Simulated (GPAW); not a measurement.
Consider TlF (Fmmm).

```cif
data_structure
_symmetry_space_group_name_H-M 'P 1'
_symmetry_Int_Tables_number 1
_cell_length_a 4.0976
_cell_length_b 3.9937
_cell_length_c 3.7758
_cell_angle_alpha 63.586
_cell_angle_beta 60.797
_cell_angle_gamma 55.616
_cell_volume 43.27
loop_
_atom_site_label
_atom_site_type_symbol
_atom_site_fract_x
_atom_site_fract_y
_atom_site_fract_z
_atom_site_occupancy
Tl1 Tl 0.00000 0.00000 0.00000 1
F2 F 0.50000 0.50000 0.50000 1
```

Absorber: atom 2, with 2 Tl at 2.59 Å, 2 Tl at 2.75 Å and 2 Tl at 3.04 Å (distorted octahedral, site symmetry mmm). Method: GPAW, PBE, full core hole (charged cell), 8-atom cell with 5.5 Å between holes, 5×5×5 k points, dipole transitions, Gaussian full width 0.9 eV up to 4 eV, rising linearly to 3.5 eV at 25 eV, without spin-orbit coupling.

The database entry behind the starting cell is an old determination (1935), so it need not match the best structure at ambient conditions.

Q: What does the F K edge look like?

Main maxima up to 24 eV above the zero (height): 1.9 eV (1.56), 4.3 eV (1.20), 15.4 eV (1.95) and 22.1 eV (1.28). A K edge sees empty p states on the absorber. The total-energy difference plus the lowest empty eigenvalue puts the zero at 691.86 eV. One term is added: -9.97 eV, since the hole is spin-paired here and a spin-polarised one costs that much less in the free atom (computed apart). The photon energy is then 681.89 eV. The functional and the charged cell's background leave an error of a few eV in such absolute values.

The F K spectrum (energy from the lowest empty level; intensity scaled to a mean of 1 over the first 20 eV; polarised curves are means over the symmetry-equivalent atoms):

```tsv
E (eV)	isotropic	ε ∥ x	ε ∥ y	ε ∥ z
-2.0	0.00	0.00	0.00	0.00
-1.5	0.00	0.00	0.00	0.00
-1.0	0.00	0.00	0.00	0.00
-0.5	0.01	0.00	0.01	0.01
0.0	0.06	0.03	0.07	0.08
0.5	0.34	0.10	0.37	0.55
1.0	0.95	0.24	0.87	1.73
1.5	1.41	0.48	1.75	2.01
2.0	1.54	0.83	2.77	1.02
2.5	1.17	1.21	1.67	0.62
3.0	0.96	1.27	0.85	0.76
3.5	1.00	1.49	0.84	0.67
4.0	1.15	1.85	0.89	0.70
4.5	1.17	1.95	0.98	0.57
5.0	0.95	1.64	0.79	0.41
5.5	0.68	1.24	0.51	0.30
6.0	0.46	0.85	0.38	0.16
6.5	0.31	0.62	0.24	0.07
7.0	0.21	0.46	0.13	0.03
7.5	0.15	0.33	0.09	0.03
8.0	0.13	0.24	0.06	0.08
8.5	0.17	0.18	0.06	0.25
9.0	0.29	0.15	0.11	0.61
9.5	0.44	0.15	0.19	0.99
10.0	0.57	0.18	0.30	1.25
10.5	0.71	0.20	0.46	1.47
11.0	0.90	0.24	0.70	1.77
11.5	1.09	0.32	0.99	1.97
12.0	1.23	0.44	1.29	1.96
12.5	1.32	0.58	1.55	1.81
13.0	1.40	0.74	1.74	1.71
13.5	1.50	0.93	1.87	1.71
14.0	1.64	1.18	1.94	1.80
14.5	1.79	1.49	1.98	1.90
15.0	1.91	1.85	1.93	1.94
15.5	1.95	2.17	1.80	1.86
16.0	1.87	2.32	1.62	1.67
16.5	1.69	2.20	1.47	1.42
17.0	1.47	1.86	1.38	1.15
17.5	1.24	1.45	1.35	0.91
18.0	1.04	1.10	1.30	0.72
18.5	0.91	0.90	1.22	0.60
19.0	0.85	0.86	1.14	0.54
19.5	0.86	0.94	1.10	0.54
20.0	0.94	1.10	1.12	0.60
20.5	1.05	1.30	1.18	0.68
21.0	1.16	1.47	1.25	0.77
21.5	1.25	1.58	1.31	0.85
22.0	1.28	1.62	1.32	0.90
22.5	1.26	1.59	1.29	0.91
23.0	1.20	1.50	1.22	0.88
23.5	1.12	1.38	1.13	0.84
24.0	1.04	1.27	1.05	0.79
24.5	0.97	1.19	0.97	0.75
25.0	0.94	1.14	0.92	0.75
25.5	0.93	1.12	0.88	0.79
26.0	0.94	1.12	0.84	0.86
26.5	0.97	1.12	0.82	0.96
27.0	1.00	1.12	0.81	1.08
27.5	1.03	1.10	0.81	1.20
28.0	1.05	1.06	0.81	1.29
28.5	1.06	1.01	0.82	1.37
29.0	1.07	0.96	0.82	1.42
29.5	1.06	0.92	0.82	1.45
30.0	1.07	0.90	0.83	1.48
30.5	1.09	0.89	0.86	1.51
31.0	1.12	0.91	0.91	1.55
31.5	1.16	0.93	0.97	1.58
32.0	1.20	0.96	1.06	1.59
```

The holes are only 5.5 Å apart, so the shape is probably not converged with cell size; no larger cell was run here. The mesh is coarse (0.26 Å⁻¹ between points), so small maxima may be mesh ripples. Lifetime broadening is put in by hand, and intensities beyond about 20 eV depend on it and on the partial waves. The structure is a published determination, not relaxed.

Wall times of the underlying runs (GPAW, PBE, TlF, cutoff 500 eV), all on 4 MPI ranks of Intel Xeon Platinum 8375C at 2.90GHz (Ice Lake), shared host:

| run | atoms | k-mesh | spectrum's k-mesh | empty bands | core hole | wall time |
| --- | --- | --- | --- | --- | --- | --- |
| SCF | 2 | 8×8×8 | – | – | – | 9 s |
| core-level spectrum | 8 | 4×4×4 | 5×5×5 | 106 | FCH | 82 s |

[Banner, clock and machine lines of the logs are left out without a mark of their own.]

[Logs are printed without paths, hosts, clocks, repeated set-up lines and the standing remarks that a program may print on its own settings, such as how far it seeks lower states.]

[Hosts, paths, dates, database ids (printed as entryN), source tags and the programs' standing remarks are cut or masked in the printed files.]

[Lists of maxima count a maximum above −3 eV only where it reaches 4 % of the highest in the window and stands out from its surroundings by 2 % of it (1.5 % where it reaches 55 %); shoulders and weaker maxima are passed over, and of the rest the first, up to two pre-edge ones and the few strongest are named.]
